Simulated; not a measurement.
# V_O (site 1) (0) in a 96-atom cell of HfO2 (P2_1/c)

How does the lattice of HfO2 (P2_1/c) respond to V_O (site 1) at charge 0, and which states lie at the filling edge? The model is a cell of 96 host atoms with 1 O taken out.

Program: an electronic-structure code. Level of theory: plane-wave PAW DFT, r2SCAN; relaxation and single points of a defect supercell. Results are calculated unless marked as measured.

## Step 1: Set-up

The cell holds 95 atoms: 32 Hf and 63 O. Cell: a = 10.229 Å, b = 10.363 Å, c = 10.593 Å, α = 90.0°, β = 99.5°, γ = 90.0°. It derives from HfO2 (space group P2_1/c). Nearest the centre at fractional (0.535, 0.583, 0.422): Hf73 at 2.04 Å, Hf2 at 2.05 Å, Hf87 at 2.14 Å, O90 at 2.53 Å, O22 at 2.57 Å, O92 at 2.79 Å, O81 at 2.79 Å, O11 at 2.83 Å.

Screening for the image-charge correction: ε∞ = principal values (4.69, 5.07, 5.10), ε0 = principal values (14.94, 18.84, 20.97), from a response run on this crystal (DFPT, PBEsol) at that run's own cell.

The cell's shortest repeat is 10.2 Å.

## Step 2: Geometry, r2SCAN

Each atom starts 0.05 Å or so off its site in a random direction. Forces are taken at one point at (¼, ¼, ¼).

q0.relax/input.yaml reads:

```yaml
crystal:
  lattice:
    - [10.2294522, 0.0, 0.00878038]
    - [0.0, 10.36262891, 0.0]
    - [-1.75043947, 0.0, 10.44767384]
  atoms:
    - { symbol: Hf, position: [0.13808868, 0.22908634, 0.35413073] }
    - { symbol: Hf, position: [0.36191132, 0.47908634, 0.39586927] }
    - { symbol: Hf, position: [0.36191132, 0.27091366, 0.14586927] }
[... 1 atom line left out ...]
    - { symbol: O, position: [0.22399851, 0.37118579, 0.48921099] }
[... 2 atom lines left out ...]
    - { symbol: O, position: [0.22399851, 0.37881421, 0.23921099] }
[... 1 atom line left out ...]
    - { symbol: O, position: [0.46502867, 0.41673775, 0.07786842] }
    - { symbol: O, position: [0.46502867, 0.33326225, 0.32786842] }
[... 3 atom lines left out ...]
    - { symbol: Hf, position: [0.36191132, 0.27091366, 0.64586927] }
[... 6 atom lines left out ...]
    - { symbol: O, position: [0.46502867, 0.41673775, 0.57786842] }
[... 2 atom lines left out ...]
    - { symbol: Hf, position: [0.13808868, 0.72908634, 0.35413073] }
    - { symbol: Hf, position: [0.36191132, 0.97908634, 0.39586927] }
    - { symbol: Hf, position: [0.36191132, 0.77091366, 0.14586927] }
    - { symbol: Hf, position: [0.13808868, 0.52091366, 0.10413073] }
    - { symbol: O, position: [0.22399851, 0.87118579, 0.48921099] }
    - { symbol: O, position: [0.27600149, 0.62118579, 0.26078901] }
    - { symbol: O, position: [0.27600149, 0.62881421, 0.01078901] }
    - { symbol: O, position: [0.22399851, 0.87881421, 0.23921099] }
[... 1 atom line left out ...]
    - { symbol: O, position: [0.46502867, 0.91673775, 0.07786842] }
    - { symbol: O, position: [0.46502867, 0.83326225, 0.32786842] }
[... 3 atom lines left out ...]
    - { symbol: Hf, position: [0.36191132, 0.77091366, 0.64586927] }
    - { symbol: Hf, position: [0.13808868, 0.52091366, 0.60413073] }
[... 1 atom line left out ...]
    - { symbol: O, position: [0.27600149, 0.62118579, 0.76078901] }
    - { symbol: O, position: [0.27600149, 0.62881421, 0.51078901] }
[... 2 atom lines left out ...]
    - { symbol: O, position: [0.46502867, 0.91673775, 0.57786842] }
[... 2 atom lines left out ...]
    - { symbol: Hf, position: [0.63808868, 0.22908634, 0.35413073] }
    - { symbol: Hf, position: [0.86191132, 0.47908634, 0.39586927] }
[... 2 atom lines left out ...]
    - { symbol: O, position: [0.72399851, 0.37118579, 0.48921099] }
[... 2 atom lines left out ...]
    - { symbol: O, position: [0.72399851, 0.37881421, 0.23921099] }
[... 6 atom lines left out ...]
    - { symbol: Hf, position: [0.86191132, 0.27091366, 0.64586927] }
    - { symbol: Hf, position: [0.63808868, 0.02091366, 0.60413073] }
[... 3 atom lines left out ...]
    - { symbol: O, position: [0.72399851, 0.37881421, 0.73921099] }
    - { symbol: O, position: [0.53497133, 0.16673775, 0.67213158] }
    - { symbol: O, position: [0.96502867, 0.41673775, 0.57786842] }
[... 2 atom lines left out ...]
    - { symbol: Hf, position: [0.63808868, 0.72908634, 0.35413073] }
[... 2 atom lines left out ...]
    - { symbol: Hf, position: [0.63808868, 0.52091366, 0.10413073] }
    - { symbol: O, position: [0.72399851, 0.87118579, 0.48921099] }
    - { symbol: O, position: [0.77600149, 0.62118579, 0.26078901] }
[... 1 atom line left out ...]
    - { symbol: O, position: [0.72399851, 0.87881421, 0.23921099] }
    - { symbol: O, position: [0.53497133, 0.66673775, 0.17213158] }
[... 2 atom lines left out ...]
    - { symbol: Hf, position: [0.63808868, 0.72908634, 0.85413073] }
[... 1 atom line left out ...]
    - { symbol: Hf, position: [0.86191132, 0.77091366, 0.64586927] }
    - { symbol: Hf, position: [0.63808868, 0.52091366, 0.60413073] }
[... 1 atom line left out ...]
    - { symbol: O, position: [0.77600149, 0.62118579, 0.76078901] }
    - { symbol: O, position: [0.77600149, 0.62881421, 0.51078901] }
    - { symbol: O, position: [0.72399851, 0.87881421, 0.73921099] }
    - { symbol: O, position: [0.53497133, 0.66673775, 0.67213158] }
[... 2 atom lines left out ...]
    - { symbol: O, position: [0.53497133, 0.58326225, 0.92213158] }
  host:
    repeats: [2, 2, 2]
    atoms:
      - { symbol: Hf, position: [0.27617736, 0.45817268, 0.70826145] }
      - { symbol: Hf, position: [0.72382264, 0.95817268, 0.79173855] }
      # ... 10 more atoms of the perfect host
basis:
  ecutwfc: 500
  xc_grid: 2
hamiltonian:
  xc: r2scan
  pseudopotentials: { kind: paw, paw: { folder: soft_1 } }
kpoints:
  mp_grid: { grid: [1, 1, 1], shift: [0.25, 0.25, 0.25] }
scf:
  occupations: { method: fixed }
  max_iter: 80
output:
  forces: true
  charged_corrections:
    epsilon: [[5.04, 0.0, 0.14], [0.0, 5.07, 0.0], [0.14, 0.0, 4.75]]
    static_epsilon: [[20.65, 0.0, 1.35], [0.0, 18.84, 0.0], [1.35, 0.0, 15.26]]
    defect_position: [0.534971, 0.583262, 0.422132]
relax:
  f_tol: 0.02
  max_steps: 80
  random_displacement: { amplitude: 0.05, seed: 2973 }
checkpoint:
  write: "../q0.relax.run"
  compress: false
  write_wavefunctions: true
  write_every: 100000
```

Run with:

```bash
$ dft run input.yaml --threads 10 --pin off --max-ram 37683MiB --backend cuda --events-out ev --progress --plain --runs-dir out
```

Numbers of over 12 decimals in the logs are rounded to 6 here.

What it wrote:

```text
[... repeated set-up lines and file paths are left out, and long positions are rounded to six places ...]
Engine: dft, x86_64-unknown-linux-gnu
Pseudopotentials: kind: paw
Pseudopotential: Hf, paw, valence charge 26, recommended cutoff 500 eV (meta_gga), soft_1/Hf.paw
Pseudopotential: O, paw, valence charge 6, recommended cutoff 500 eV (meta_gga), soft_1/O.paw
Functional definition: r2SCAN
  parameter k0 = 0.174
  parameter k1 = 0.065
  parameter a1 = 4.9479
  exchange = r2scan_x(k0 = k0, k1 = k1, a1 = a1)
  correlation = r2scan_c
device memory: the entry about to start is reckoned to put 7.3 GiB on a device that reports 78.6 GiB free
GPU FFT provider: cuFFT
GPU libraries: cuBLAS 13.8.2, cuFFT 12.4.0, cuSOLVER 12.3.4
Crystal: 95 atoms, lattice volume = 1107.655 Å³
Basis set: ecut = 500 eV, 28081 PW (Γ), exchange–correlation on 150×160×160 points (8 copies of the dense FFT grid, shifted against one another)
Bands: 726, of which v1, the nominal top of the filled ones, is band 605 counted from 1 (604 counted from 0)
Symmetry: 1 space group operations
k-points: 1
Non-local potential: Hf, projectors of the file, l = 0: 3, l = 1: 2, l = 2: 2, l = 3: 3
Non-local potential: O, projectors of the file, l = 0: 2, l = 1: 2, l = 2: 1
PAW form: soft (Blöchl's): semilocal exchange-correlation on the pseudo side does not see the compensation charge
PAW frozen core: Hf, regenerated for the run's functional (the file was generated under x = pbe(κ = 0.804, μ = 0.219515), c = pbe(β = 0.066725))
PAW frozen core: O, regenerated for the run's functional (the file was generated under x = pbe(κ = 0.804, μ = 0.219515), c = pbe(β = 0.066725))
PAW one-centre angular grid: Hf, 974 points (default); XC on 224 Gauss nodes
PAW one-centre angular grid: O, 302 points (default); XC on 160 Gauss nodes
Initial density: superposition of atomic densities (chi_scale 0.1, normalization cell, long waves kept (reshape's long-wave potential 0.29 eV rms))
Initial wavefunctions: pseudopotential atomic-orbital guess
GPU buffer pool allocated for 480000 grid points (all kernels)
GPU transforms: local potential: pruned to the plane-wave sphere, on 75×75×80; band sums: pruned to the plane-wave sphere, on 75×80×80
Functional: x = r2scan, c = r2scan; τ floored in thin density (d = 2e-4 eV/Å³)
SCF iter   1: F=—  HF=-539504.425119 eV  |F-HF|=—  |Δ(HF+E_count)|=         —  Δρ=8.90e-2  dr2=7.29e1  dr2_τ=5.05e0  ethr=3.10e-3  ⟨swp⟩=4.0  Hψ=1948  notcnv=0  defer=117
preconditioner: auto → Resta (q_TF=auto, 2.769 Å⁻¹)  ε∞=4.6  [insulator: Δε(μ)=2.011 eV  Ē_g=20.004 eV  n_scr=410 (ndim 8)  ℏωp=37.8 eV  f_vac=0.009  ε∞_Penn≈4.6]
SCF iter   2: F=—  HF=-539495.939402 eV  |F-HF|=—  |Δ(HF+E_count)|=    8.49e0  Δρ=4.44e-2  dr2=1.97e1  dr2_τ=1.34e0  ethr=3.10e-3  ⟨swp⟩=3.0  Hψ=1419  notcnv=0  defer=118
SCF iter   3: F=—  HF=-539495.244664 eV  |F-HF|=—  |Δ(HF+E_count)|=   6.95e-1  Δρ=2.28e-2  dr2=5.04e0  dr2_τ=5.58e-1  ethr=1.63e-3  ⟨swp⟩=2.0  Hψ=1274  notcnv=0  defer=117
SCF iter   4: F=—  HF=-539493.933573 eV  |F-HF|=—  |Δ(HF+E_count)|=    1.31e0  Δρ=7.56e-3  dr2=4.69e-1  dr2_τ=3.49e-2  ethr=4.17e-4  ⟨swp⟩=3.0  Hψ=1222  notcnv=0  defer=118
SCF iter   5: F=—  HF=-539494.120352 eV  |F-HF|=—  |Δ(HF+E_count)|=   1.87e-1  Δρ=3.43e-3  dr2=1.29e-1  dr2_τ=1.84e-2  ethr=3.88e-5  ⟨swp⟩=2.0  Hψ=1286  notcnv=0  defer=119
SCF iter   6: F=—  HF=-539494.088980 eV  |F-HF|=—  |Δ(HF+E_count)|=   3.14e-2  Δρ=6.79e-4  dr2=5.88e-3  dr2_τ=6.41e-4  ethr=1.06e-5  ⟨swp⟩=2.0  Hψ=1203  notcnv=0  defer=119
SCF iter   7: F=—  HF=-539494.093916 eV  |F-HF|=—  |Δ(HF+E_count)|=   4.94e-3  Δρ=3.24e-4  dr2=1.24e-3  dr2_τ=1.26e-4  ethr=4.86e-7  ⟨swp⟩=2.0  Hψ=1216  notcnv=0  defer=119
SCF iter   8: F=—  HF=-539494.094480 eV  |F-HF|=—  |Δ(HF+E_count)|=   5.64e-4  Δρ=2.30e-4  dr2=4.59e-4  dr2_τ=6.58e-5  ethr=1.02e-7  ⟨swp⟩=3.0  Hψ=1215  notcnv=0  defer=119
SCF iter   9: F=—  HF=-539494.094139 eV  |F-HF|=—  |Δ(HF+E_count)|=   3.41e-4  Δρ=6.46e-5  dr2=4.32e-5  dr2_τ=3.52e-6  ethr=3.79e-8  ⟨swp⟩=3.0  Hψ=1237  notcnv=0  defer=119
SCF iter  10: F=-539494.094149 eV  HF=-539494.094154 eV  |F-HF|=4.87e-6  |Δ(HF+E_count)|=   1.52e-5  Δρ=3.13e-5  dr2=9.82e-6  dr2_τ=1.24e-6  ethr=8.26e-10  ⟨swp⟩=5.0  Hψ=2932  notcnv=0
SCF 1 converged in 10 iterations: F = -539494.094149 eV  dr2 = 9.82e-6
  greatest PAW one-centre occupation: 0.999 electrons in one spin orbital (limit 2), on the Hf atom at site 25 (counted from 0), in its partial waves of l = 3
relax step   1: F+E_penalty+E_count = -539494.09414903 eV  Δ(F+E_penalty+E_count) = +0.000e0 eV  max|allowed force component| = 2.048e0 eV/Å  Δτ_max = 0.0000 Å  (10 SCF iters, dr2 threshold 1.00e-5 eV, accepted)
[... the SCF cycles and remarks between the steps are left out from here to the last step ...]
relax step   2: F+E_penalty+E_count = -539495.47084296 eV  Δ(F+E_penalty+E_count) = -1.377e0 eV  max|allowed force component| = 9.333e-1 eV/Å  Δτ_max = 0.1109 Å  (7 SCF iters, dr2 threshold 1.00e-4 eV, accepted)
relax step   3: F+E_penalty+E_count = -539496.23389940 eV  Δ(F+E_penalty+E_count) = -7.631e-1 eV  max|allowed force component| = 2.604e-1 eV/Å  Δτ_max = 0.0810 Å  (7 SCF iters, dr2 threshold 5.44e-5 eV, accepted)
relax step   4: F+E_penalty+E_count = -539496.23939609 eV  Δ(F+E_penalty+E_count) = -5.497e-3 eV  max|allowed force component| = 2.885e-1 eV/Å  Δτ_max = 0.0400 Å  (7 SCF iters, dr2 threshold 5.28e-6 eV, accepted)
relax step   5: F+E_penalty+E_count = -539496.25471305 eV  Δ(F+E_penalty+E_count) = -1.532e-2 eV  max|allowed force component| = 4.362e-2 eV/Å  Δτ_max = 0.0374 Å  (6 SCF iters, dr2 threshold 6.48e-6 eV, accepted)
SCF iter   1: F=—  HF=-539496.246164 eV  |F-HF|=—  |Δ(HF+E_count)|=         —  Δρ=4.70e-4  dr2=1.36e-3  dr2_τ=2.17e-2  ethr=1.53e-6  ⟨swp⟩=5.0  Hψ=1670  notcnv=0  defer=119
SCF iter   2: F=—  HF=-539496.248899 eV  |F-HF|=—  |Δ(HF+E_count)|=   2.73e-3  Δρ=2.36e-4  dr2=2.89e-4  dr2_τ=3.32e-5  ethr=1.12e-7  ⟨swp⟩=2.0  Hψ=1413  notcnv=0  defer=119
SCF iter   3: F=—  HF=-539496.248879 eV  |F-HF|=—  |Δ(HF+E_count)|=   1.94e-5  Δρ=6.83e-5  dr2=2.40e-5  dr2_τ=3.42e-6  ethr=2.39e-8  ⟨swp⟩=2.0  Hψ=1214  notcnv=0  defer=119
SCF iter   4: F=—  HF=-539496.255339 eV  |F-HF|=—  |Δ(HF+E_count)|=   6.46e-3  Δρ=2.65e-5  dr2=4.96e-6  dr2_τ=6.66e-7  ethr=1.98e-9  ⟨swp⟩=3.0  Hψ=1214  notcnv=0  defer=117
SCF iter   5: F=—  HF=-539496.255338 eV  |F-HF|=—  |Δ(HF+E_count)|=   9.26e-7  Δρ=8.06e-6  dr2=6.25e-7  dr2_τ=9.58e-8  ethr=4.10e-10  ⟨swp⟩=3.0  Hψ=1220  notcnv=0  defer=117
SCF iter   6: F=—  HF=-539496.255338 eV  |F-HF|=—  |Δ(HF+E_count)|=   1.78e-7  Δρ=4.65e-6  dr2=1.65e-7  dr2_τ=1.55e-8  ethr=8.26e-12  ⟨swp⟩=5.0  Hψ=3149  notcnv=0
SCF iter   7: F=-539496.255338 eV  HF=-539496.255338 eV  |F-HF|=2.21e-9  |Δ(HF+E_count)|=   5.94e-8  Δρ=2.31e-6  dr2=4.17e-8  dr2_τ=5.56e-9  ethr=8.26e-12  ⟨swp⟩=4.0  Hψ=2515  notcnv=0
SCF 6 converged in 7 iterations: F = -539496.255338 eV  dr2 = 4.17e-8
relax step   6: F+E_penalty+E_count = -539496.25533808 eV  Δ(F+E_penalty+E_count) = -6.250e-4 eV  max|allowed force component| = 1.824e-2 eV/Å  Δτ_max = 0.0135 Å  (7 SCF iters, accepted)
NSCF: frozen V_eff on 1 k-points
the band table was solved once a step of the walk had ended and its energy, with any forces and stress, was formed, with the checks that follow a solve (3148 applications of the Hamiltonian). They found nothing against the state; [...]
iter 1 solved again at ethr=3.48e-12 eV; its pass at ethr=3.10e-3 eV (dr2=4.22e-8 eV) is discarded
SCF iter   1: F=—  HF=-539496.255338 eV  |F-HF|=—  |Δ(HF+E_count)|=         —  Δρ=2.31e-6  dr2=4.17e-8  dr2_τ=5.57e-9  ethr=3.48e-12  ⟨swp⟩=2.0  Hψ=2619  notcnv=0
SCF iter   2: F=-539496.255338 eV  HF=-539496.255338 eV  |F-HF|=4.31e-9  |Δ(HF+E_count)|=   5.94e-9  Δρ=1.11e-6  dr2=1.23e-8  dr2_τ=8.54e-10  ethr=3.45e-12  ⟨swp⟩=4.0  Hψ=2324  notcnv=0
SCF 7 converged in 2 iterations: F = -539496.255338 eV  dr2 = 1.23e-8
NSCF: frozen V_eff on 1 k-points
the band table was solved once a step of the walk had ended and its energy, with any forces and stress, was formed, with the checks that follow a solve (2262 applications of the Hamiltonian). They found nothing against the state; [...]
SCF converged after 2 iterations
Free energy (F): -539496.255338 eV
Harris-Foulkes:  -539496.255338 eV  (|F-HF|=4.31e-9)
Internal energy: -539496.255338 eV  (E = F + TS)
E sigma→0 (E₀):  -539496.255338 eV
Fermi energy:    15.441110 eV
--- Per-component energies (eV) ---
  E_band       = -2361.499363
  E_kinetic    = 23685.996074
  E_local      = -237099.451913  (includes V_loc(G=0)·N_el)
  E_nonlocal   = 5217.641790
  E_hartree    = 112720.347238
  E_xc         = -12557.842380
  E_vxc        = -15440.260354  (∫ρ·V_xc dr)
  E_paw        = -257536.033021  (= ΣΔE_a)
  E_vpaw       = -5019.855322  (= ΣTr[D̂ρ^β])
  E_aug_tail   = 0.019857  (compensation charges beyond the density's cutoff)
  E_vtau       = 853.714596  (kinetic-family band-sum trace: ∫τ·v_τ [+ j·A + Jᵃ·Aᵃ] dr)
  E_ewald      = -173935.210424
  E_core_change = 8.277441  (= ΣΔE_core)
  E_smearing   = -0.000000  (= −TS)
  E_closure    = -0.000000  (closes the sum)
  Σ components = -539496.255338   (vs F -539496.255338, Δ=0.00e0)
--- Forces (eV/Å), atoms counted from 1 ---
  atom   1  Hf    -0.00836992    -0.00780592    -0.00520984
  atom   2  Hf    -0.00208255     0.00232750    -0.01046097
  [... 8 atoms left out ...]
  atom  11  O     -0.00254292     0.00832749     0.00384178
  [... 10 atoms left out ...]
  atom  22  O      0.00713427     0.01209162    -0.00801997
  [... 7 atoms left out ...]
  atom  30  O      0.00910763    -0.00454035     0.00196569
  [... 4 atoms left out ...]
  atom  35  O      0.00722265    -0.00745667     0.00001718
  [... 37 atoms left out ...]
  atom  73  Hf    -0.00327592     0.01093477    -0.00193791
  [... 7 atoms left out ...]
  atom  81  O     -0.00525319    -0.00490358     0.01753815
  [... 5 atoms left out ...]
  atom  87  Hf    -0.00077123    -0.00638931     0.00625574
  [... 2 atoms left out ...]
  atom  90  O     -0.01087976    -0.00209623    -0.00422281
  [... 1 atom left out ...]
  atom  92  O      0.00496392    -0.01024387    -0.01820692
  [... 3 atoms left out ...]
  max |Σ_I F_I| component: 3.08e-3 eV/Å
--- Band table (eV) ---
  k-point 0: bands = ["-49.4820", "-49.4640", "-49.4620", "-49.4581", [... 718 left out ...] "21.7245", "21.7512", "21.7690", "21.7939"]
--- Relaxed structure (6 steps of the walk, 6 accepted, 0 SCFs on fresh bases) ---
  F+E_penalty+E_count = -539496.25533808 eV   max|allowed force component| = 1.824e-2 eV/Å
  atoms:
    - { symbol: Hf, position: [0.138774, 0.229281, 0.353525] }
    - { symbol: Hf, position: [0.364234, 0.480815, 0.395766] }
    [... 8 atoms left out ...]
    - { symbol: O, position: [0.467249, 0.337070, 0.326296] }
    [... 10 atoms left out ...]
    - { symbol: O, position: [0.465784, 0.419150, 0.574500] }
    [... 7 atoms left out ...]
    - { symbol: O, position: [0.276859, 0.621198, 0.261284] }
    [... 4 atoms left out ...]
    - { symbol: O, position: [0.464337, 0.829654, 0.330982] }
    [... 37 atoms left out ...]
    - { symbol: Hf, position: [0.635345, 0.724489, 0.357234] }
    [... 7 atoms left out ...]
    - { symbol: O, position: [0.533122, 0.662169, 0.177804] }
    [... 5 atoms left out ...]
    - { symbol: Hf, position: [0.637482, 0.521067, 0.603861] }
    [... 2 atoms left out ...]
    - { symbol: O, position: [0.770102, 0.628742, 0.509634] }
    [... 1 atom left out ...]
    - { symbol: O, position: [0.535544, 0.666620, 0.671224] }
    [... 3 atoms left out ...]
```

It took 14 s on 1 × NVIDIA H100 80GB HBM3 with 10 threads of AMD EPYC 7R13 (Zen 3), shared host; peak memory 2.8 GiB; 22 s of CPU time.

The steps of the relaxation:

```csv
step,energy less that of the first step (eV),largest force component (eV/Å)
1,0.0000,2.0480
2,-1.3767,0.9333
3,-2.1397,0.2604
4,-2.1452,0.2885
5,-2.1606,0.0436
6,-2.1612,0.0182
```

The atoms that moved most (Å, from the sites as typed, ahead of the random displacement, the mean shift of all atoms taken out):

```
atom      dx      dy      dz  length
 O81  -0.032  -0.047   0.063   0.084
Hf73  -0.036  -0.047   0.036   0.069
 O90  -0.061   0.000  -0.009   0.062
 O35  -0.015  -0.037   0.036   0.054
 O11   0.023   0.040  -0.013   0.048
 O22   0.011   0.026  -0.032   0.042
 O23   0.013   0.022  -0.023   0.034
 O95  -0.010   0.020   0.020   0.030
```

The largest force component ends at 0.0182 eV/Å, within the tolerance of 0.02 eV/Å. The energy fell by 2.16 eV, counted from the randomly displaced start.

The atoms nearest to the centre after the run:

| atom | distance (Å) |
| --- | --- |
| Hf73 | 1.975 |
| Hf2 | 2.024 |
| Hf87 | 2.135 |
| O90 | 2.477 |
| O22 | 2.525 |
| O81 | 2.711 |
| O92 | 2.776 |
| O35 | 2.783 |
| O11 | 2.791 |

(Continued in part 2 of 2.)

[Logs are printed without paths, hosts, clocks, repeated set-up lines and the standing remarks that a program may print on its own settings, such as how far it seeks lower states.]

[Hosts, paths, dates, database ids (printed as entryN), source tags and the programs' standing remarks are cut or masked in the printed files.]

[A defect's name tells the site on which it was built; relaxed atoms can leave that site.]

[For some hosts the program warned that the k-mesh of the response run may be too coarse for force constants and the static dielectric constant; such warnings are not shown here.]
